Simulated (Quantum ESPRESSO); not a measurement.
# BaMn2P2: magnetism against biaxial strain

How does biaxial strain change the magnetic state of BaMn2P2?

Method: PBE; plane waves with GBRV 1.5 PBE potentials, no spin-orbit coupling, in Quantum ESPRESSO 7.5.

Most raw output is cut from this account.

## Step 1: The starting structure

Symmetry: I4/mmm, No. 139, tetragonal system. Conventional cell: a = 4.037 Å, b = 4.037 Å, c = 13.061 Å, α = 90.00°, β = 90.00°, γ = 90.00°. Nearest to Ba lie 8 P at 3.41 Å. Mn has 4 P at 2.46 Å nearest. P has 4 Mn at 2.46 Å and 4 Ba at 3.41 Å nearest. Farther neighbours are not listed.

The cell comes from the Crystallography Open Database.

## Step 2: Biaxial 0.96, ferro ++

Lengths in the Cartesian xy plane scale by the factor; z is kept. Atoms keep their fractional places. Seeded atoms are those given a starting moment.

Input file pw.in:

```
&CONTROL
  calculation = 'scf'
  prefix = 'pwscf'
  outdir = './tmp'
  pseudo_dir = './pseudo'
  disk_io = 'nowf'
  tprnfor = .true.
  tstress = .true.
/
&SYSTEM
  ibrav = 0
  nat = 5
  ntyp = 3
  ecutwfc = 40
  ecutrho = 280
  nbnd = 38
  occupations = 'smearing'
  smearing = 'fd'
  degauss = 0.00367493
  nspin = 2
  starting_magnetization(1) = 0
  starting_magnetization(2) = 0.2333
  starting_magnetization(3) = 0
/
&ELECTRONS
  conv_thr = 1d-08
  electron_maxstep = 150
  mixing_beta = 0.3
/
ATOMIC_SPECIES
Ba    137.3270 ba_pbe_v1.uspp.F.UPF
Mn     54.9380 mn_pbe_v1.5.uspp.F.UPF
P      30.9738 p_pbe_v1.5.uspp.F.UPF
CELL_PARAMETERS bohr
  -3.6618356953    3.6618356953   12.3408564569
   3.6618356953   -3.6618356953   12.3408564569
   3.6618356953    3.6618356953  -12.3408564569
ATOMIC_POSITIONS crystal
Ba      0.0000000000    0.0000000000    0.0000000000
Mn      0.7500000000    0.2500000000    0.5000000000
Mn      0.2500000000    0.7500000000    0.5000000000
P       0.3570000000    0.3570000000    0.0000000000
P       0.6430000000    0.6430000000    0.0000000000
K_POINTS automatic
10 10 10 0 0 0
```

The run is started by

```sh
OMP_NUM_THREADS=1 mpirun -n 4 pw.x -nk 4 -in pw.in > pw.out
```

Elapsed: 7.5 min, on 4 MPI ranks of Arm Neoverse V1, shared host; peak memory 1.1 GiB; 30 min of CPU time.

Spin moment in the atom's sphere by atom:

| atom | spin moment in the atom's sphere (μB) |
| --- | --- |
| Ba1 | -0.02 |
| Mn2 | 1.96 |
| Mn3 | 1.96 |
| P4 | -0.10 |
| P5 | -0.10 |

This step gave:

```
smearing term TS       : 0.03246 eV
pressure               : -6.182 GPa
magnetization          : 3.887 μB
absolute magnetization : 4.571 μB
final state            : ferromagnetic
```

## Step 3: Biaxial 0.96, antiferro +-

Edit pw.in of step 2 so:

```diff
@@ -12,6 +12,6 @@
   nat = 5
-  ntyp = 3
+  ntyp = 4
   ecutwfc = 40
   ecutrho = 280
-  nbnd = 38
+  nbnd = 34
   occupations = 'smearing'
@@ -22,3 +22,4 @@
   starting_magnetization(2) = 0.2333
-  starting_magnetization(3) = 0
+  starting_magnetization(3) = -0.2333
+  starting_magnetization(4) = 0
 /
@@ -31,3 +32,4 @@
 Ba    137.3270 ba_pbe_v1.uspp.F.UPF
-Mn     54.9380 mn_pbe_v1.5.uspp.F.UPF
+Mn1    54.9380 mn_pbe_v1.5.uspp.F.UPF
+Mn2    54.9380 mn_pbe_v1.5.uspp.F.UPF
 P      30.9738 p_pbe_v1.5.uspp.F.UPF
@@ -39,4 +41,4 @@
 Ba      0.0000000000    0.0000000000    0.0000000000
-Mn      0.7500000000    0.2500000000    0.5000000000
-Mn      0.2500000000    0.7500000000    0.5000000000
+Mn1     0.7500000000    0.2500000000    0.5000000000
+Mn2     0.2500000000    0.7500000000    0.5000000000
 P       0.3570000000    0.3570000000    0.0000000000
```

Wall time 6.8 min (4 MPI ranks); peak memory 1.1 GiB.

Spin moment in the atom's sphere by atom:

| atom | spin moment in the atom's sphere (μB) |
| --- | --- |
| Ba1 | 0.00 |
| Mn2 | 2.97 |
| Mn3 | -2.97 |
| P4 | 0.00 |
| P5 | 0.00 |

This step gave:

```yaml
smearing_term_ts: 0.01055 eV
pressure: 0.9744 GPa
magnetization: 0 μB
absolute_magnetization: 6.859 μB
final_state: antiferromagnetic
```

## Step 4: Biaxial 0.96, no spin polarisation

Input file pw.in:

```
&CONTROL
  calculation = 'scf'
  prefix = 'pwscf'
  outdir = './tmp'
  pseudo_dir = './pseudo'
  disk_io = 'nowf'
  tprnfor = .true.
  tstress = .true.
/
&SYSTEM
  ibrav = 0
  nat = 5
  ntyp = 3
  ecutwfc = 40
  ecutrho = 280
  nbnd = 34
  occupations = 'smearing'
  smearing = 'fd'
  degauss = 0.00367493
/
&ELECTRONS
  conv_thr = 1d-08
  electron_maxstep = 150
  mixing_beta = 0.3
/
ATOMIC_SPECIES
Ba    137.3270 ba_pbe_v1.uspp.F.UPF
Mn     54.9380 mn_pbe_v1.5.uspp.F.UPF
P      30.9738 p_pbe_v1.5.uspp.F.UPF
CELL_PARAMETERS bohr
  -3.6618356953    3.6618356953   12.3408564569
   3.6618356953   -3.6618356953   12.3408564569
   3.6618356953    3.6618356953  -12.3408564569
ATOMIC_POSITIONS crystal
Ba      0.0000000000    0.0000000000    0.0000000000
Mn      0.7500000000    0.2500000000    0.5000000000
Mn      0.2500000000    0.7500000000    0.5000000000
P       0.3570000000    0.3570000000    0.0000000000
P       0.6430000000    0.6430000000    0.0000000000
K_POINTS automatic
10 10 10 0 0 0
```

It took 3.3 min on 4 MPI ranks; peak memory 0.74 GiB.

Read from the output:

| Item | Value |
| --- | --- |
| smearing term TS | 0.06479 eV |
| pressure | -9.905 GPa |
| final state | non-magnetic (no spin polarisation) |

## Step 5: Biaxial 1.02, no spin polarisation

Edit pw.in of step 4 so:

```diff
@@ -30,5 +30,5 @@
 CELL_PARAMETERS bohr
-  -3.6618356953    3.6618356953   12.3408564569
-   3.6618356953   -3.6618356953   12.3408564569
-   3.6618356953    3.6618356953  -12.3408564569
+  -3.8907004262    3.8907004262   12.3408564569
+   3.8907004262   -3.8907004262   12.3408564569
+   3.8907004262    3.8907004262  -12.3408564569
 ATOMIC_POSITIONS crystal
```

It took 1.9 min on 4 MPI ranks; peak memory 0.72 GiB.

Residual by cycle:

cycle, log10 residual and a bar from the least value:
```
        1        1.5 ##########################
        2        2.1 ##############################
        3        0.5 #####################
        4       -1.0 #############
        5       -1.6 #########
        6       -2.1 ######
        7       -3.3
```

The run was cut off at its time limit.

After 7 cycles the residual stands at 5.4e-4.

## Step 6: All points

The runs not shown differ from these in the moved quantity alone.

States, by row:

| biaxial | ferro ++ | antiferro +- | no spin polarisation |
| --- | --- | --- | --- |
| 0.96 | ferromagnetic | antiferromagnetic | non-magnetic |
| 0.98 | ferromagnetic | antiferromagnetic | non-magnetic |
| 1 | ferromagnetic | antiferromagnetic | - |
| 1.02 | - | - | - |
| 1.04 | - | - | - |

Table of largest site moment by biaxial:

| biaxial (factor) | ferro ++ (μB) | antiferro +- (μB) |
| --- | --- | --- |
| 0.9600 | 1.96 | 2.97 |
| 0.9800 | 2.10 | 3.16 |
| 1.0000 | 2.76 | 3.32 |
| 1.0200 | - | - |
| 1.0400 | - | - |

Table of energy less that of the parallel start by biaxial; values in meV a seeded atom:

| biaxial (factor) | antiferro +- | no spin polarisation |
| --- | --- | --- |
| 0.9600 | -166 | 288 |
| 0.9800 | -277 | 335 |
| 1.0000 | -382 | - |
| 1.0200 | - | - |
| 1.0400 | - | - |

The energy over the lowest by biaxial; values in meV an atom:

| biaxial (factor) | ferro ++ | antiferro +- | no spin polarisation |
| --- | --- | --- | --- |
| 0.9600 | 69.2 | 2.58 | 184 |
| 0.9800 | 111 | 0 | 245 |
| 1.0000 | 165 | 12.0 | - |
| 1.0200 | - | - | - |
| 1.0400 | - | - | - |

## Step 7: Outcome

```
moment, parallel start       : 1.96 to 2.76 μB
states met from these starts : antiferromagnetic and ferromagnetic
```

The moment of the parallel start goes from 1.96 μB at 0.96 to 2.76 μB at 1. The net moment of the cell goes from 3.89 to 5.70 μB. The radius of the spheres follows the nearest distance, so part of the change of the site moments is the spheres'. The largest moment of the start antiferro +- lies between 2.97 and 3.32 μB. Dashes mark runs that did not finish or were not started for lack of time. The start antiferro +- lies under the parallel one at every finished point, by 166 to 382 meV a seeded atom.

[Logs and program files are shortened in this print: banners, set-up blocks, solver, clock and traceback lines can be left out without a mark of their own.]

[Logs are printed without paths, hosts, clocks, repeated set-up lines and the standing remarks that a program may print on its own settings, such as how far it seeks lower states.]

[Hosts, paths, dates, database ids (printed as entryN), source tags and the programs' standing remarks are cut or masked in the printed files.]

[Where a cell is said to come from a database of computed structures, the database is the Materials Project.]
